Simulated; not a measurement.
**Bands by layer and vacuum level of monolayer T-HfS2, strain +2 %**

How far below the vacuum do the levels of monolayer T-HfS2, strain +2 % lie, and where along the normal do they sit? Spin–orbit coupling is left out of the bands unless a step names it.

Program: an electronic-structure code. Level of theory: DFT, PBEsol, plane-wave PAW, scalar-relativistic; PAW set soft_1. Results are calculated unless marked as measured.

### Step 1. The structure

The cell holds 3 atoms: 2 S and 1 Hf. Its edges and angles: a = 3.712 Å, b = 3.712 Å, c = 17.859 Å, α = 90.0°, β = 90.0°, γ = 120.0°. It derives from HfS2. How the cell was made: sheets cut from a layered crystal; 1 sheet; biaxial strain (%): 2. Regions: L1, 1 atom (1 S); L2, 1 atom (1 Hf); L3, 1 atom (1 S). Vacuum lies along c.

### Step 2. Relaxing the atoms

Levels and vacuum steps follow bond lengths, so the atoms are relaxed first. A dispersion term is on.

Contents of input.yaml:

```yaml
crystal:
  lattice:
    - [3.7124574636, 0.0, 0.0]
    - [-1.8562287318, 3.2150824738, 0.0]
    - [0.0, 0.0, 17.8588062143]
  atoms:
    - { symbol: S, position: [0.333333333, 0.666666667, 0.580039119] }
    - { symbol: Hf, position: [0.0, 0.0, 0.5] }
    - { symbol: S, position: [0.666666667, 0.333333333, 0.419960881] }
kpoints:
  mp_grid: { grid: [6, 6, 1] }
scf:
  occupations: { method: fermi_dirac, width: 0.02 }
  n_extra_bands: 8
hamiltonian:
  xc: pbesol
  pseudopotentials: { kind: paw, paw: { folder: soft_1 }, xc_functional: pbe }
  dispersion: d3bj
output:
  forces: true
  write_potential: true
  volumetric_format: []
relax:
  f_tol: 0.03
  max_steps: 45
```

Command:

```
$ dft run input.yaml --threads 4 --pin off --max-ram 11264MiB --backend cpu --events-out ev --progress --plain --runs-dir out
```

Numbers of over 12 decimals in the logs are rounded to 6 here.

Output:

```text
scf.n_extra_bands = 8 over 19 filled bands (N_el = 38.0): the run solves 27 bands
Engine: dft, x86_64-unknown-linux-gnu
Pseudopotentials: kind: paw
Pseudopotential: S, paw, valence charge 6, recommended cutoff 420 eV (normal), soft_1/S.paw
Pseudopotential: Hf, paw, valence charge 26, recommended cutoff 420 eV (normal), soft_1/Hf.paw
Functional definition: PBEsol
  exchange = pbesol_x
  correlation = pbesol_c
Crystal: 3 atoms, lattice volume = 213.160 Å³
Basis set: ecut = 420 eV, 4175 PW (Γ), exchange–correlation on 50×50×240 points (8 copies of the dense FFT grid, shifted against one another)
Bands: 27, of which v1, the nominal top of the filled ones, is band 19 counted from 1 (18 counted from 0)
Symmetry: 12 space group operations
Space group: P-3m1 (ITA 164), of the structure as read, at distance tolerance 6.0e-5 Å
k-points: 7 of 36
Non-local potential: S, projectors of the file, l = 0: 2, l = 1: 2, l = 2: 1
Non-local potential: Hf, projectors of the file, l = 0: 3, l = 1: 2, l = 2: 2, l = 3: 3
PAW form: soft (Blöchl's): semilocal exchange-correlation on the pseudo side does not see the compensation charge
PAW frozen core: S, regenerated for the run's functional, and the local potential with it (the file was generated under x = pbe(κ = 0.804, μ = 0.219515), c = pbe(β = 0.066725))
PAW frozen core: Hf, regenerated for the run's functional, and the local potential with it (the file was generated under x = pbe(κ = 0.804, μ = 0.219515), c = pbe(β = 0.066725))
PAW one-centre angular grid: S, 110 points (default); XC on 64 Gauss nodes
PAW one-centre angular grid: Hf, 590 points (default); XC on 64 Gauss nodes
Initial density: superposition of atomic densities (neutral atoms: chi_scale 0, normalization atom)
Initial wavefunctions: pseudopotential atomic-orbital guess
Functional: x = pbesol(κ = 0.804, μ = 0.123457), c = pbesol(β = 0.046)
SCF iter   1: F=—  HF=-17374.674915 eV  |F-HF|=—  |Δ(HF+E_count)|=         —  Δρ=2.92e-2  dr2=3.06e0  ethr=3.10e-3  ⟨swp⟩=9.7  Hψ=1106  notcnv=0
preconditioner: auto → Resta (q_TF=auto, 2.047 Å⁻¹)  ε∞=2.1  [insulator: Δε(μ)=2.369 eV  Ē_g=13.029 eV  σ=0.020 eV  W_gap=1.00  n_scr=28 (ndim 8)  ℏωp=13.9 eV  f_vac=0.650  D(μ)=0.00/eV (n_scr^D=0)  ε∞_Penn≈2.1  vacuum switching on, ρ_ref=1.2e-2 e/Å³]
SCF iter   2: F=—  HF=-17373.832036 eV  |F-HF|=—  |Δ(HF+E_count)|=   8.43e-1  Δρ=1.18e-2  dr2=3.62e-1  ethr=3.10e-3  ⟨swp⟩=3.4  Hψ=451  notcnv=0  defer=16
SCF iter   3: F=—  HF=-17373.761485 eV  |F-HF|=—  |Δ(HF+E_count)|=   7.06e-2  Δρ=5.94e-3  dr2=6.85e-2  ethr=9.53e-4  ⟨swp⟩=2.9  Hψ=336  notcnv=0  defer=16
SCF iter   4: F=—  HF=-17373.752743 eV  |F-HF|=—  |Δ(HF+E_count)|=   8.74e-3  Δρ=2.39e-3  dr2=6.82e-3  ethr=1.80e-4  ⟨swp⟩=3.0  Hψ=351  notcnv=0  defer=16
SCF iter   5: F=—  HF=-17373.753791 eV  |F-HF|=—  |Δ(HF+E_count)|=   1.05e-3  Δρ=3.12e-4  dr2=2.88e-4  ethr=1.79e-5  ⟨swp⟩=2.0  Hψ=333  notcnv=0  defer=16
SCF iter   6: F=—  HF=-17373.753599 eV  |F-HF|=—  |Δ(HF+E_count)|=   1.92e-4  Δρ=1.55e-4  dr2=4.15e-5  ethr=7.59e-7  ⟨swp⟩=2.0  Hψ=306  notcnv=0  defer=16
SCF iter   7: F=-17373.753613 eV  HF=-17373.753613 eV  |F-HF|=2.23e-7  |Δ(HF+E_count)|=   1.35e-5  Δρ=4.43e-5  dr2=2.95e-6  ethr=5.92e-8  ⟨swp⟩=13.0  Hψ=1798  notcnv=0
SCF 1 converged in 7 iterations: F = -17373.753613 eV  dr2 = 2.95e-6
  greatest PAW one-centre occupation: 0.998 electrons in one spin orbital (limit 2), on the Hf atom at site 1 (counted from 0), in its partial waves of l = 0
relax step   1: F+E_penalty+E_count = -17373.75361263 eV  Δ(F+E_penalty+E_count) = +0.000e0 eV  max|allowed force component| = 4.481e-1 eV/Å  Δτ_max = 0.0000 Å  (7 SCF iters, dr2 threshold 2.25e-5 eV, accepted)
Initial density: handed on by an earlier stage of this run
Initial wavefunctions: those handed on with the density
iter 1 solved again at ethr=1.52e-4 eV; its pass at ethr=3.10e-3 eV (dr2=5.79e-2 eV) is discarded
SCF iter   1: F=—  HF=-17373.756554 eV  |F-HF|=—  |Δ(HF+E_count)|=         —  Δρ=2.97e-3  dr2=6.48e-2  ethr=1.52e-4  ⟨swp⟩=2.1  Hψ=808  notcnv=0  defer=21
preconditioner: auto → Resta (q_TF=auto, 2.047 Å⁻¹)  ε∞=2.1  [insulator: Δε(μ)=1.582 eV  Ē_g=13.472 eV  σ=0.020 eV  W_gap=1.00  n_scr=28 (ndim 8)  ℏωp=13.9 eV  f_vac=0.670  D(μ)=0.00/eV (n_scr^D=0)  ε∞_Penn≈2.1  vacuum switching on, ρ_ref=1.3e-2 e/Å³]
SCF iter   2: F=—  HF=-17373.742847 eV  |F-HF|=—  |Δ(HF+E_count)|=   1.37e-2  Δρ=1.30e-3  dr2=6.00e-3  ethr=1.52e-4  ⟨swp⟩=3.1  Hψ=283  notcnv=0  defer=21
SCF iter   3: F=—  HF=-17373.741372 eV  |F-HF|=—  |Δ(HF+E_count)|=   1.48e-3  Δρ=5.81e-4  dr2=7.20e-4  ethr=1.58e-5  ⟨swp⟩=2.3  Hψ=323  notcnv=0  defer=21
SCF iter   4: F=—  HF=-17373.741217 eV  |F-HF|=—  |Δ(HF+E_count)|=   1.54e-4  Δρ=2.27e-4  dr2=9.67e-5  ethr=1.89e-6  ⟨swp⟩=2.1  Hψ=276  notcnv=0  defer=21
SCF iter   5: F=-17373.741192 eV  HF=-17373.741191 eV  |F-HF|=1.60e-6  |Δ(HF+E_count)|=   2.66e-5  Δρ=6.23e-5  dr2=6.60e-6  ethr=3.30e-8  ⟨swp⟩=11.4  Hψ=1722  notcnv=0
SCF 2 converged in 5 iterations: F = -17373.741192 eV  dr2 = 6.60e-6
relax step   2: F+E_penalty+E_count = -17373.74119241 eV  Δ(F+E_penalty+E_count) = +1.242e-2 eV  max|allowed force component| = 5.914e-1 eV/Å  Δτ_max = 0.0948 Å  (5 SCF iters, dr2 threshold 1.26e-5 eV, rejected (line search))
SCF iter   1: F=—  HF=-17373.776917 eV  |F-HF|=—  |Δ(HF+E_count)|=         —  Δρ=1.61e-3  dr2=2.04e-2  ethr=4.83e-4  ⟨swp⟩=4.0  Hψ=453  notcnv=0  defer=21
preconditioner: auto → Resta (q_TF=auto, 2.047 Å⁻¹)  ε∞=2.1  [insulator: Δε(μ)=1.528 eV  Ē_g=13.338 eV  σ=0.020 eV  W_gap=1.00  n_scr=28 (ndim 8)  ℏωp=13.9 eV  f_vac=0.665  D(μ)=0.00/eV (n_scr^D=0)  ε∞_Penn≈2.1  vacuum switching on, ρ_ref=1.3e-2 e/Å³]
SCF iter   2: F=—  HF=-17373.772934 eV  |F-HF|=—  |Δ(HF+E_count)|=   3.98e-3  Δρ=7.37e-4  dr2=2.28e-3  ethr=5.37e-5  ⟨swp⟩=3.1  Hψ=348  notcnv=0  defer=21
SCF iter   3: F=—  HF=-17373.772367 eV  |F-HF|=—  |Δ(HF+E_count)|=   5.66e-4  Δρ=3.10e-4  dr2=1.97e-4  ethr=6.01e-6  ⟨swp⟩=2.0  Hψ=295  notcnv=0  defer=21
SCF iter   4: F=—  HF=-17373.772327 eV  |F-HF|=—  |Δ(HF+E_count)|=   4.06e-5  Δρ=1.17e-4  dr2=2.53e-5  ethr=5.19e-7  ⟨swp⟩=2.0  Hψ=264  notcnv=0  defer=21
SCF iter   5: F=—  HF=-17373.772332 eV  |F-HF|=—  |Δ(HF+E_count)|=   5.54e-6  Δρ=3.14e-5  dr2=1.57e-6  ethr=6.65e-8  ⟨swp⟩=2.0  Hψ=277  notcnv=0  defer=21
SCF iter   6: F=—  HF=-17373.772333 eV  |F-HF|=—  |Δ(HF+E_count)|=   2.44e-7  Δρ=9.16e-6  dr2=1.70e-7  ethr=4.13e-9  ⟨swp⟩=2.4  Hψ=290  notcnv=0  defer=21
SCF iter   7: F=-17373.772333 eV  HF=-17373.772333 eV  |F-HF|=4.79e-9  |Δ(HF+E_count)|=   7.65e-8  Δρ=1.65e-6  dr2=5.90e-9  ethr=2.63e-10  ⟨swp⟩=10.1  Hψ=1284  notcnv=0
SCF 3 converged in 7 iterations: F = -17373.772333 eV  dr2 = 5.90e-9
relax step   3: F+E_penalty+E_count = -17373.77233263 eV  Δ(F+E_penalty+E_count) = -1.872e-2 eV  max|allowed force component| = 2.899e-2 eV/Å  Δτ_max = 0.0443 Å  (7 SCF iters, accepted)
NSCF: frozen V_eff on 7 k-points
the band table was solved once a step of the walk had ended and its energy, with any forces and stress, was formed, with the checks that follow a solve (1451 applications of the Hamiltonian). They found nothing against the state; the energy, forces and stress were not computed again (output.eigenvalues in the input reference)
WARN: The input density's exchange-correlation potential varies sharply where the density is thin. Do not read a vacuum level from v_tot or v_xc, or from such a field of the output density. On a cell that repeats whose density bears no net charge and no dipole along the vacuum's axis use v_es (v_loc + v_h of the components); under efield.dipole_correction with no amplitude use v_es + v_field, which holds any external [...]
SCF converged after 7 iterations
Free energy (F): -17373.772333 eV
Harris-Foulkes:  -17373.772333 eV  (|F-HF|=4.79e-9)
Internal energy: -17373.772333 eV  (E = F + TS)
E sigma→0 (E₀):  -17373.772333 eV
Fermi energy:    -1.152424 eV
--- Per-component energies (eV) ---
  E_band       = -617.394520
  E_kinetic    = 614.515448
  E_local      = -29586.587871  (includes V_loc(G=0)·N_el)
  E_nonlocal   = 136.994216
  E_hartree    = 14358.258411
  E_xc         = -439.082276
  E_vxc        = -417.691090  (∫ρ·V_xc dr)
  E_paw        = -8760.996558  (= ΣΔE_a)
  E_vpaw       = -81.134933  (= ΣTr[D̂ρ^β])
  E_aug_tail   = 0.000087  (compensation charges beyond the density's cutoff)
  E_ewald      = 6302.284290
  E_disp       = -0.533035  (pairwise vdW)
  E_core_change = 1.374955  (= ΣΔE_core)
  E_smearing   = -0.000000  (= −TS)
  E_closure    = -0.000000  (closes the sum)
  Σ components = -17373.772333   (vs F -17373.772333, Δ=0.00e0)
--- Forces (eV/Å), atoms counted from 1 ---
  atom   1  S     -0.00000000     0.00000000     0.02899126
  atom   2  Hf    -0.00000000     0.00000000     0.00000000
  atom   3  S     -0.00000000    -0.00000000    -0.02899126
  max |Σ_I F_I| component: 1.85e-17 eV/Å
--- Band table (eV; the first three rows and the last of 7) ---
  k-point 0: bands = [... 15 lower, -4.6451, -2.5105, -1.8954, -1.8954, 0.1154, 0.1154, 1.0465, 3.5290, ... 4 higher]
  k-point 1: bands = [... 15 lower, -4.4797, -3.3321, -2.4730, -2.1378, 0.0762, 0.8755, 1.5770, 3.0497, ... 4 higher]
  k-point 2: bands = [... 15 lower, -4.2667, -4.1751, -2.9722, -2.5069, -0.2756, 1.7084, 2.0228, 3.7700, ... 4 higher]
  k-point 6: bands = [... 15 lower, -5.2187, -3.5223, -3.5223, -3.4813, 0.6802, 1.7687, 1.7687, 4.0060, ... 4 higher]
--- Relaxed structure (3 steps of the walk, 2 accepted, 0 SCFs on fresh bases) ---
  F+E_penalty+E_count = -17373.77233263 eV   max|allowed force component| = 2.899e-2 eV/Å
  atoms:
    - { symbol: S, position: [0.333333, 0.666667, 0.577556] }
    - { symbol: Hf, position: [0, 0, 0.500000] }
    - { symbol: S, position: [0.666667, 0.333333, 0.422444] }
```

Run time: 17 s. Hardware: 4 threads of Intel Xeon at 2.50GHz (Skylake/Cascade Lake), shared host; peak memory 0.49 GiB.

Relaxation path:

```csv
step,energy less that of the first step (eV),largest force component (eV/Å)
1,0.0000,0.4481
2,0.0124,0.5914
3,-0.0187,0.0290
```

Relaxation step 2 was tried and not accepted.

Forces are held to the 12 operations that the run works with; a distortion that breaks them can't arise in this run.

The atoms that moved most (Å):

```csv
atom,dx,dy,dz,length
S1,0.000,0.000,-0.044,0.044
S3,0.000,0.000,0.044,0.044
```

The relaxed structure:

```cif
data_structure
_symmetry_space_group_name_H-M 'P 1'
_symmetry_Int_Tables_number 1
_cell_length_a 3.7125
_cell_length_b 3.7125
_cell_length_c 17.8588
_cell_angle_alpha 90.000
_cell_angle_beta 90.000
_cell_angle_gamma 120.000
_cell_volume 213.16
loop_
_atom_site_label
_atom_site_type_symbol
_atom_site_fract_x
_atom_site_fract_y
_atom_site_fract_z
_atom_site_occupancy
S1 S 0.33333 0.66667 0.57756 1
Hf2 Hf 0.00000 0.00000 0.50000 1
S3 S 0.66667 0.33333 0.42244 1
```

This step gave:

```yaml
free_energy: -17373.7723 eV
fermi_energy: -1.152 eV
symmetry_operations: 12
gap_on_the_k_mesh: 1.494 eV
ionisation_potential_upper_face: 6.521 eV
upper_vacuum_level_less_the_lowest_empty_level_kohn_sham_affinity: 5.027 eV
ionisation_potential_lower_face: 6.521 eV
```

The relaxation ends 6.2 meV an atom lower, with a largest force component of 0.029 eV/Å.

### Step 3. Layer-resolved bands, DOS and potential

The main run: bands along the zone's path, the projected DOS and the planar potential.

Contents of input.yaml:

```yaml
crystal:
  lattice:
    - [3.7124574635, 0.0, 0.0]
    - [-1.8562287318, 3.2150824739, 0.0]
    - [0.0, 0.0, 17.8588062143]
  atoms:
    - { symbol: S, position: [0.3333333333, 0.6666666667, 0.5775562699] }
    - { symbol: Hf, position: [0.0, 0.0, 0.5] }
    - { symbol: S, position: [0.6666666667, 0.3333333333, 0.4224437301] }
kpoints:
  mp_grid: { grid: [12, 12, 1] }
scf:
  occupations: { method: fermi_dirac, width: 0.02 }
  n_extra_bands: 8
hamiltonian:
  xc: pbesol
  pseudopotentials: { kind: paw, paw: { folder: soft_1 }, xc_functional: pbe }
output:
  forces: true
  write_potential: true
  volumetric_format: []
  dos:
    projected: true
    de: 0.05
    e_range: [-30, 12]
    method: { smearing: { sigma: 0.12, scheme: gaussian } }
  eigenstates:
    kpoints:
      - [0.33333333, 0.33333333, 0.0]
      - [0.31666667, 0.31666667, 0.0]
      - [0.3, 0.3, 0.0]
      - [0.28333333, 0.28333333, 0.0]
      - [0.26666667, 0.26666667, 0.0]
      - [0.25, 0.25, 0.0]
      # [... 40 more points ...]
      - [0.36666667, 0.26666667, 0.0]
      - [0.35, 0.3, 0.0]
    e_range: [-8.0, 6.0]
    unfold:
      supercell_matrix: [[1, 0, 0], [0, 1, 0], [0, 0, 1]]
      layers:
        axis: 3
        edges: [0.198465, 0.441833, 0.466403, 0.533597, 0.558167, 0.801535]
```

Output:

```text
[...]
Crystal: 3 atoms, lattice volume = 213.160 Å³
Basis set: ecut = 420 eV, 4175 PW (Γ), exchange–correlation on 50×50×240 points (8 copies of the dense FFT grid, shifted against one another)
Bands: 27, of which v1, the nominal top of the filled ones, is band 19 counted from 1 (18 counted from 0)
Symmetry: 12 space group operations
[...]
k-points: 19 of 144
[...]
SCF iter   1: F=—  HF=-17374.157841 eV  |F-HF|=—  |Δ(HF+E_count)|=         —  Δρ=2.92e-2  dr2=2.98e0  ethr=3.10e-3  ⟨swp⟩=9.5  Hψ=3031  notcnv=0
[...]
SCF iter   9: F=-17373.247755 eV  HF=-17373.247755 eV  |F-HF|=1.32e-8  |Δ(HF+E_count)|=   2.95e-7  Δρ=2.51e-6  dr2=1.94e-8  ethr=2.63e-10  ⟨swp⟩=21.7  Hψ=4880  notcnv=0
SCF 1 converged in 9 iterations: F = -17373.247755 eV  dr2 = 1.94e-8
[...]
NSCF: frozen V_eff on 48 k-points
SCF converged after 9 iterations
Free energy (F): -17373.247755 eV
[...]
Internal energy: -17373.247755 eV  (E = F + TS)
E sigma→0 (E₀):  -17373.247755 eV
Fermi energy:    -1.157047 eV
[...]
--- Forces (eV/Å), atoms counted from 1 ---
  atom   1  S      0.00000000     0.00000000     0.06829409
  atom   2  Hf     0.00000000    -0.00000000     0.00000000
  atom   3  S     -0.00000000    -0.00000000    -0.06829409
  max |Σ_I F_I| component: 2.78e-17 eV/Å
--- Band table (eV; the first three rows and the last of 19) ---
  k-point 0: bands = [... 15 lower, -4.6467, -2.5134, -1.8993, -1.8993, 0.1180, 0.1180, 1.0494, 3.5280, ... 4 higher]
  k-point 1: bands = [... 15 lower, -4.6005, -2.4125, -2.3432, -2.0962, 0.1697, 0.3662, 1.2206, 3.4505, ... 4 higher]
  k-point 2: bands = [... 15 lower, -4.4814, -3.3345, -2.4759, -2.1409, 0.0782, 0.8773, 1.5793, 3.0501, ... 4 higher]
  k-point 18: bands = [... 15 lower, -5.2206, -3.5243, -3.5243, -3.4841, 0.6834, 1.7702, 1.7702, 4.0074, ... 4 higher]
```

Wall time 22 s (4 threads); peak memory 0.57 GiB.

Numbers from this step:

```
free energy                                                         : -17373.2478 eV
Fermi energy                                                        : -1.157 eV
gap on the k-mesh                                                   : 1.500 eV
zero of energy                                                      : valence-band maximum
share of occupied states in no projected shell                      : 0.0049 of the occupied states in the window
ionisation potential, upper face                                    : 6.525 eV
upper vacuum level less the lowest empty level (Kohn–Sham affinity) : 5.025 eV
ionisation potential, lower face                                    : 6.525 eV
```

A(k,E), total over k along the path and E. Zero: valence-band maximum.

Values in eV⁻¹, 12 rows by 16 columns, each cell a mean:
```
0.30 0.52 0.83 1.18 1.25 0.90 0.66 0.76 0.96 0.93 0.50 0.27 0.25 0.25 0.31 0.29
1.50 1.26 0.99 0.91 0.87 0.47 0.26 0.32 0.72 1.12 1.47 1.53 1.53 1.52 1.49 1.51
0.99 1.24 1.47 1.43 1.34 1.26 1.11 1.22 1.21 0.78 0.34 0.23 0.23 0.30 0.76 0.97
0.21 0.21 0.26 0.39 0.61 1.12 1.49 1.31 0.91 0.84 0.80 0.76 0.75 0.79 0.44 0.22
0.09 0.09 0.11 0.16 0.21 0.27 0.46 0.35 0.24 0.22 0.22 0.23 0.24 0.15 0.10 0.09
0.17 0.27 0.68 0.87 1.19 1.99 2.11 2.15 1.62 1.18 0.90 0.51 0.38 0.29 0.21 0.17
2.01 1.53 1.01 1.07 1.25 0.65 0.38 0.43 0.97 0.87 1.08 1.55 1.72 1.73 1.70 2.01
0.85 1.63 1.94 1.68 1.21 1.12 1.26 1.20 1.11 1.64 1.77 1.82 1.93 1.86 1.70 0.86
2.11 1.59 1.59 1.67 1.61 1.40 1.16 1.27 1.54 1.59 1.29 0.79 0.61 0.76 1.12 2.06
0.38 0.49 0.29 0.17 0.17 0.24 0.32 0.28 0.19 0.18 0.45 0.80 0.79 0.81 0.77 0.41
0.07 0.07 0.06 0.05 0.05 0.05 0.05 0.05 0.05 0.05 0.06 0.10 0.15 0.13 0.08 0.07
0.03 0.03 0.03 0.03 0.03 0.03 0.03 0.03 0.03 0.03 0.03 0.03 0.04 0.04 0.03 0.03
```
Columns: k along the path (Å⁻¹) from 0 to 2.67; rows upwards: E (eV) from -6.96 to 5.34.

A(k,E), top over k along the path and E. Zero: valence-band maximum.

Values in eV⁻¹, 12 rows by 16 columns, each cell a mean:
```
0.05 0.10 0.17 0.26 0.31 0.25 0.21 0.23 0.25 0.21 0.10 0.04 0.03 0.04 0.05 0.05
0.18 0.13 0.10 0.13 0.17 0.11 0.07 0.08 0.16 0.20 0.18 0.11 0.08 0.09 0.14 0.18
0.13 0.19 0.25 0.25 0.23 0.24 0.24 0.25 0.20 0.11 0.05 0.03 0.03 0.04 0.11 0.13
0.03 0.04 0.05 0.07 0.10 0.16 0.18 0.17 0.15 0.16 0.16 0.16 0.16 0.17 0.08 0.03
0.02 0.02 0.03 0.04 0.06 0.07 0.14 0.10 0.06 0.06 0.05 0.05 0.06 0.04 0.02 0.02
0.05 0.08 0.22 0.29 0.37 0.64 0.71 0.71 0.51 0.38 0.29 0.16 0.12 0.09 0.06 0.05
0.63 0.48 0.32 0.33 0.39 0.20 0.11 0.13 0.31 0.27 0.34 0.49 0.54 0.54 0.53 0.63
0.26 0.49 0.56 0.47 0.31 0.25 0.27 0.26 0.27 0.45 0.50 0.52 0.56 0.55 0.51 0.26
0.61 0.45 0.44 0.44 0.40 0.34 0.28 0.31 0.38 0.41 0.36 0.24 0.19 0.23 0.33 0.59
0.11 0.14 0.08 0.05 0.04 0.06 0.08 0.07 0.05 0.05 0.12 0.22 0.22 0.22 0.22 0.12
0.02 0.02 0.02 0.01 0.01 0.01 0.01 0.01 0.01 0.01 0.02 0.03 0.04 0.03 0.02 0.02
0.01 0.01 0.01 0.01 0.01 0.01 0.01 0.01 0.01 0.01 0.01 0.01 0.01 0.01 0.01 0.01
```
Columns: k along the path (Å⁻¹) from 0 to 2.67; rows upwards: E (eV) from -6.96 to 5.34.

[end of part 1 of 2]

[Logs are printed without paths, hosts, clocks, repeated set-up lines and the standing remarks that a program may print on its own settings, such as how far it seeks lower states.]

[Hosts, paths, dates, database ids (printed as entryN), source tags and the programs' standing remarks are cut or masked in the printed files.]

[Maps of the electrostatic potential energy from the program leave out the sawtooth potential of an applied field or a dipole correction, so their vacuum need not be flat; work functions include it.]
